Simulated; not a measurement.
## Cost against accuracy in the optics of SiC (Moissanite 3C)

Aim: to see which settings the spectrum of SiC (Moissanite 3C) depends on, and what each costs.

Program: an electronic-structure code. Level of theory: DFT, PBE, plane-wave PAW, default files, scalar-relativistic, independent-particle optical response without local fields. Results are calculated unless marked as measured.

**Measured values to reproduce.**

For SiC, 3C (beta, cubic zinc blende) (literature average; scatter up to 0.2), “Infrared properties of SiC particles” (1999, arxiv:astro-ph/9903031) quotes earlier work: ε∞ (high-frequency dielectric constant) 6.49 [average of published experimental values; polytype label garbled in the row, 3C inferred …].

Most raw output is cut from this account.

**1. The structure**

The structure is cubic, space group F-43m (No. 216). Conventional cell: a = 4.358 Å, b = 4.358 Å, c = 4.358 Å, α = 90.00°, β = 90.00°, γ = 90.00°. Si has 4 C at 1.89 Å nearest. Nearest to C lie 4 Si at 1.89 Å. Farther neighbours are not listed.

**2. Spectrum**

The spectrum is a sum over vertical transitions between filled and empty bands at the fixed density, so many empty bands are needed.

The input, input.yaml:

```yaml
crystal:
  lattice:
    - [0.0, 2.179, 2.179]
    - [2.179, 0.0, 2.179]
    - [2.179, 2.179, 0.0]
  atoms:
    - { symbol: Si, position: [0.0, 0.0, 0.0] }
    - { symbol: C, position: [0.75, 0.75, 0.75] }
kpoints:
  mp_grid: { grid: [9, 9, 9] }
scf:
  occupations: { method: fixed }
hamiltonian:
  xc: pbe
  pseudopotentials: { kind: paw }
output:
  optics:
    e_range: [0, 14]
    de: 0.05
    sigma: 0.1
    nscf_kmesh: { grid: [10, 10, 10] }
    bands: { spectra_wanted_up_to: 14 }
```

Command:

```console
> dft run input.yaml --threads 4 --pin off --max-ram 8192MiB --backend cpu --events-out ev --progress --plain --runs-dir out
```

Run time: 2.7 s. Hardware: 4 threads of Intel Xeon at 2.70GHz, shared host; peak memory 0.45 GiB.

Read-outs, printed or worked out from the files:

- electronic dielectric constant ε∞, mean over x, y and z (by symmetry where fewer were run): 7.195
- absorption onset, first axis (α over 10⁴ cm⁻¹, or the direct gap if that lies higher): 4.545 eV
- main peak of Im epsilon, first axis: 6.871 eV
- least direct gap on the mesh: 4.545 eV
- bands summed: 13
- spectra valid up to: 16.95 eV
- program's estimate of the k-sum error in Im epsilon: 0.13 %
- electrons in the f-sum: 6.564

The Im ε, any direction has structure finer than the step of the table below, so its rows give means over 0.5 eV, whole bins alone (the curve runs from 0 to 14 eV). Peaks (eV: height): 6.85: 27.4, 8.15: 16.9.

Table of Im ε, any direction by photon energy; means over each step:

```tsv
photon energy (eV)	Im ε, any direction
4.0	0
4.5	0.565
5.0	3.15
5.5	6.17
6.0	10.6
6.5	19.2
7.0	23.1
7.5	9.61
8.0	12.7
8.5	14.3
9.0	9.91
9.5	7.69
10.0	5.88
10.5	4.47
11.0	3.58
11.5	2.84
12.0	2.79
12.5	2.28
13.0	1.93
13.5	1.57
```

**3. Scissors of 0.4 eV**

The gap is opened by hand; the transitions move up and the static response falls.

Edit input.yaml of step 2 so:

```diff
@@ -20,2 +20,3 @@
     sigma: 0.1
+    scissors: 0.4
     nscf_kmesh: { grid: [10, 10, 10] }
```

Run time: 3.1 s. Hardware: 4 threads; peak memory 0.44 GiB.

Read-outs, printed or worked out from the files:

| Quantity | Value |
| --- | --- |
| electronic dielectric constant ε∞, mean over x, y and z (by symmetry where fewer were run) | 6.882 |
| absorption onset, first axis (α over 10⁴ cm⁻¹, or the direct gap if that lies higher) | 4.945 eV |
| main peak of Im epsilon, first axis | 7.271 eV |
| least direct gap on the mesh | 4.945 eV |
| spectra valid up to | 17.35 eV |

The Im ε has structure finer than the step of the table below, so its rows give means over 0.5 eV, whole bins alone (the curve runs from 0 to 14 eV). Peaks (eV: height): base run 6.85: 27.4, 8.15: 16.9; scissors of 0.4 eV 7.25: 27.4, 8.55: 16.9.

The runs together. Im ε against photon energy; means over each step:

```tsv
photon energy (eV)	base run	scissors of 0.4 eV
4.0	0	0
4.5	0.565	8.9e-5
5.0	3.15	1.01
5.5	6.17	3.65
6.0	10.6	6.98
6.5	19.2	11.6
7.0	23.1	21.9
7.5	9.61	20.0
8.0	12.7	9.13
8.5	14.3	14.0
9.0	9.91	13.4
9.5	7.69	9.38
10.0	5.88	7.30
10.5	4.47	5.56
11.0	3.58	4.25
11.5	2.84	3.44
12.0	2.79	2.76
12.5	2.28	2.74
13.0	1.93	2.19
13.5	1.57	1.85
```

ε∞ goes from 7.19 to 6.88, the least direct gap goes from 4.55 to 4.95 eV, the onset goes from 4.55 to 4.95 eV and the main peak goes from 6.87 to 7.27 eV, at about the same cost.

**4. Scissors of 0.8 eV**

A scissors shift moves all empty bands up rigidly, as a cheap stand-in for the quasiparticle correction.

Edit input.yaml of step 3 so:

```diff
@@ -20,3 +20,3 @@
     sigma: 0.1
-    scissors: 0.4
+    scissors: 0.8
     nscf_kmesh: { grid: [10, 10, 10] }
```

Elapsed: 3.2 s, on 4 threads; peak memory 0.45 GiB.

Numbers from this step:

| Item | Value |
| --- | --- |
| electronic dielectric constant ε∞, mean over x, y and z (by symmetry where fewer were run) | 6.600 |
| absorption onset, first axis (α over 10⁴ cm⁻¹, or the direct gap if that lies higher) | 5.345 eV |
| main peak of Im epsilon, first axis | 7.671 eV |
| least direct gap on the mesh | 5.345 eV |
| spectra valid up to | 17.75 eV |

The runs together. The Im ε by photon energy; read off at these points:

```tsv
photon energy (eV)	base run	scissors of 0.8 eV
4.250	0	0
4.500	0.210	0
4.750	1.96	0
5.000	3.14	0
5.250	4.39	0.0612
5.500	6.07	1.66
5.750	8.28	2.91
6.000	10.7	4.12
6.250	13.0	5.69
6.500	18.9	7.81
6.750	26.5	10.2
6.850	27.4	11.1
7.000	25.0	12.5
7.250	13.2	16.7
7.500	8.82	25.6
7.650	9.01	27.4
7.750	9.11	26.6
8.000	11.9	15.5
8.150	16.9	10.3
8.250	16.4	9.03
8.500	14.8	9.07
8.750	11.6	10.3
8.950	10.0	16.9
9.000	9.74	16.8
9.250	8.74	15.2
9.500	7.64	12.1
9.750	6.76	10.0
10.000	5.83	8.95
10.250	5.13	7.84
10.500	4.41	6.93
10.750	3.95	6.01
11.000	3.57	5.26
11.250	3.25	4.54
11.500	2.78	4.04
11.750	2.66	3.64
12.000	2.88	3.32
12.250	2.56	2.86
12.500	2.26	2.61
12.750	2.09	2.91
13.000	1.95	2.65
13.250	1.72	2.30
13.500	1.55	2.12
13.750	1.49	1.97
14.000	1.45	1.76
```

ε∞ goes from 7.19 to 6.60, the least direct gap goes from 4.55 to 5.35 eV, the onset goes from 4.55 to 5.35 eV and the main peak goes from 6.87 to 7.67 eV, at about the same cost.

**5. Scissors of 1.2 eV**

Edit input.yaml of step 4 so:

```diff
@@ -20,3 +20,3 @@
     sigma: 0.1
-    scissors: 0.8
+    scissors: 1.2
     nscf_kmesh: { grid: [10, 10, 10] }
```

Wall time 3.2 s (4 threads); peak memory 0.44 GiB; 10 s of CPU time.

Numbers from this step:

| Property | Result |
| --- | --- |
| electronic dielectric constant ε∞, mean over x, y and z (by symmetry where fewer were run) | 6.345 |
| absorption onset, first axis (α over 10⁴ cm⁻¹, or the direct gap if that lies higher) | 5.745 eV |
| main peak of Im epsilon, first axis | 8.071 eV |
| least direct gap on the mesh | 5.745 eV |
| spectra valid up to | 18.15 eV |

The Im ε has structure finer than the step of the table below, so its rows give means over 0.5 eV, whole bins alone (the curve runs from 0 to 14 eV). Peaks (eV: height): base run 6.85: 27.4, 8.15: 16.9; scissors of 1.2 eV 8.05: 27.4, 9.35: 16.9.

The runs together. The Im ε by photon energy; means over each step:

```tsv
photon energy (eV)	base run	scissors of 1.2 eV
4.0	0	0
4.5	0.565	0
5.0	3.15	0
5.5	6.17	0.0537
6.0	10.6	2.12
6.5	19.2	4.77
7.0	23.1	8.77
7.5	9.61	14.4
8.0	12.7	25.5
8.5	14.3	13.3
9.0	9.91	9.78
9.5	7.69	15.7
10.0	5.88	11.4
10.5	4.47	8.49
11.0	3.58	6.57
11.5	2.84	4.98
12.0	2.79	3.88
12.5	2.28	3.13
13.0	1.93	2.76
13.5	1.57	2.50
```

ε∞ goes from 7.19 to 6.35, the least direct gap goes from 4.55 to 5.75 eV, the onset goes from 4.55 to 5.75 eV and the main peak goes from 6.87 to 8.07 eV, at about the same cost.

**6. Scissors of 1.6 eV**

Edit input.yaml of step 5 so:

```diff
@@ -20,3 +20,3 @@
     sigma: 0.1
-    scissors: 1.2
+    scissors: 1.6
     nscf_kmesh: { grid: [10, 10, 10] }
```

Elapsed: 3.1 s, on 4 threads; peak memory 0.44 GiB.

This step gave:

* electronic dielectric constant ε∞, mean over x, y and z (by symmetry where fewer were run): 6.114
* absorption onset, first axis (α over 10⁴ cm⁻¹, or the direct gap if that lies higher): 6.145 eV
* main peak of Im epsilon, first axis: 8.472 eV
* least direct gap on the mesh: 6.145 eV
* bands summed: 12
* spectra valid up to: 18.55 eV
* electrons in the f-sum: 6.468

The Im ε has structure finer than the step of the table below, so its rows give means over 0.5 eV, whole bins alone (the curve runs from 0 to 14 eV). Peaks (eV: height): base run 6.85: 27.4, 8.15: 16.9; scissors of 1.6 eV 8.45: 27.4, 9.75: 16.9.

The runs together. The Im ε by photon energy; means over each step:

```tsv
photon energy (eV)	base run	scissors of 1.6 eV
4.0	0	0
4.5	0.565	0
5.0	3.15	0
5.5	6.17	0
6.0	10.6	0.235
6.5	19.2	2.66
7.0	23.1	5.43
7.5	9.61	9.70
8.0	12.7	16.6
8.5	14.3	25.1
9.0	9.91	10.9
9.5	7.69	11.2
10.0	5.88	15.3
10.5	4.47	10.5
11.0	3.58	8.09
11.5	2.84	6.22
12.0	2.79	4.72
12.5	2.28	3.73
13.0	1.93	2.98
13.5	1.57	2.79
```

ε∞ goes from 7.19 to 6.11, the least direct gap goes from 4.55 to 6.15 eV, the onset goes from 4.55 to 6.15 eV and the main peak goes from 6.87 to 8.47 eV, at about the same cost.

**7. Scissors of 2 eV**

Edit input.yaml of step 6 so:

```diff
@@ -20,3 +20,3 @@
     sigma: 0.1
-    scissors: 1.6
+    scissors: 2.0
     nscf_kmesh: { grid: [10, 10, 10] }
```

Run time: 2.9 s. Hardware: 4 threads; peak memory 0.44 GiB.

This step gave:

```
electronic dielectric constant ε∞, mean over x, y and z (by symmetry where fewer were run) : 5.902
absorption onset, first axis (α over 10⁴ cm⁻¹, or the direct gap if that lies higher)      : 6.545 eV
main peak of Im epsilon, first axis                                                        : 8.872 eV
least direct gap on the mesh                                                               : 6.545 eV
spectra valid up to                                                                        : 18.95 eV
```

The runs together. The Im ε by photon energy; read off at these points:

```tsv
photon energy (eV)	base run	scissors of 2 eV
4.250	0	0
4.500	0.210	0
4.750	1.96	0
5.000	3.14	0
5.250	4.39	0
5.500	6.07	0
5.750	8.28	0
6.000	10.7	0
6.250	13.0	0
6.500	18.9	0.210
6.750	26.5	1.96
6.850	27.4	2.45
7.000	25.0	3.14
7.250	13.2	4.39
7.500	8.82	6.07
7.750	9.11	8.28
8.000	11.9	10.7
8.150	16.9	12.0
8.250	16.4	13
8.500	14.8	18.9
8.750	11.6	26.5
8.850	10.7	27.4
9.000	9.74	25.0
9.250	8.74	13.2
9.500	7.64	8.82
9.750	6.76	9.11
10.000	5.83	11.9
10.150	5.38	16.9
10.250	5.13	16.4
10.500	4.41	14.8
10.750	3.95	11.6
11.000	3.57	9.74
11.250	3.25	8.74
11.500	2.78	7.64
11.750	2.66	6.76
12.000	2.88	5.83
12.250	2.56	5.13
12.500	2.26	4.41
12.750	2.09	3.95
13.000	1.95	3.57
13.250	1.72	3.25
13.500	1.55	2.78
13.750	1.49	2.66
14.000	1.45	2.88
```

ε∞ goes from 7.19 to 5.90, the least direct gap goes from 4.55 to 6.55 eV, the onset goes from 4.55 to 6.55 eV and the main peak goes from 6.87 to 8.87 eV, at about the same cost.

**8. The ladder**

Times are for 4 threads of Intel Xeon at 2.70GHz, shared host. The runs compared:

```tsv
no.	run	electronic dielectric constant ε∞, mean over x, y and z (by symmetry where fewer were run)	absorption onset, first axis (α over 10⁴ cm⁻¹, or the direct gap if that lies higher) (eV)	main peak of Im epsilon, first axis (eV)	time	memory (GiB)
1	spectrum	7.195	4.545	6.871	2.7 s	0.45
2	scissors of 0.4 eV	6.882	4.945	7.271	3.1 s	0.44
3	scissors of 0.8 eV	6.600	5.345	7.671	3.2 s	0.45
4	scissors of 1.2 eV	6.345	5.745	8.071	3.2 s	0.44
5	scissors of 1.6 eV	6.114	6.145	8.472	3.1 s	0.44
6	scissors of 2 eV	5.902	6.545	8.872	2.9 s	0.44
```

**9. Outcome**

| Property | Result |
| --- | --- |
| electronic dielectric constant ε∞, mean over x, y and z (by symmetry where fewer were run) (independent particles) | 7.19 |
| absorption onset, first axis (α over 10⁴ cm⁻¹, or the direct gap if that lies higher) | 4.55 eV |
| main peak of Im epsilon, first axis | 6.87 eV |

ε∞ moves most in “scissors of 2 eV” (-18 %), “scissors of 1.6 eV” (-15 %) and “scissors of 1.2 eV” (-12 %). Lines 0.1 eV wide carry a tail of absorption under the direct gap, past the threshold already at 4.48 eV. Across the runs of step 8 the electronic dielectric constant ε∞, mean over x, y and z (by symmetry where fewer were run) runs from 5.90 (scissors of 2 eV) to 7.19 (spectrum). Excitons and phonon-assisted transitions are missing, and so are local fields; PBE gaps are as a rule too small, which pulls the onset down and ε∞ up. In the base run ε includes the program's bounded estimate of what the bands above those summed add.

Computed beside measured:

| quantity | measured | PBE, no local fields |
| --- | --- | --- |
| ε∞ (mean of the tensor) | 6.49 | 7.19 (+10.9 %) |

Measured values from arxiv:astro-ph/9903031 (1999).

How well it matches: The ε∞ is off by +10.9 %: fair agreement. The grades are ours: good and fair within 7 and 18 % for the ε∞. No cell relaxation is part of this session.

[Logs are printed without paths, hosts, clocks, repeated set-up lines and the standing remarks that a program may print on its own settings, such as how far it seeks lower states.]

[Hosts, paths, dates, database ids (printed as entryN), source tags and the programs' standing remarks are cut or masked in the printed files.]
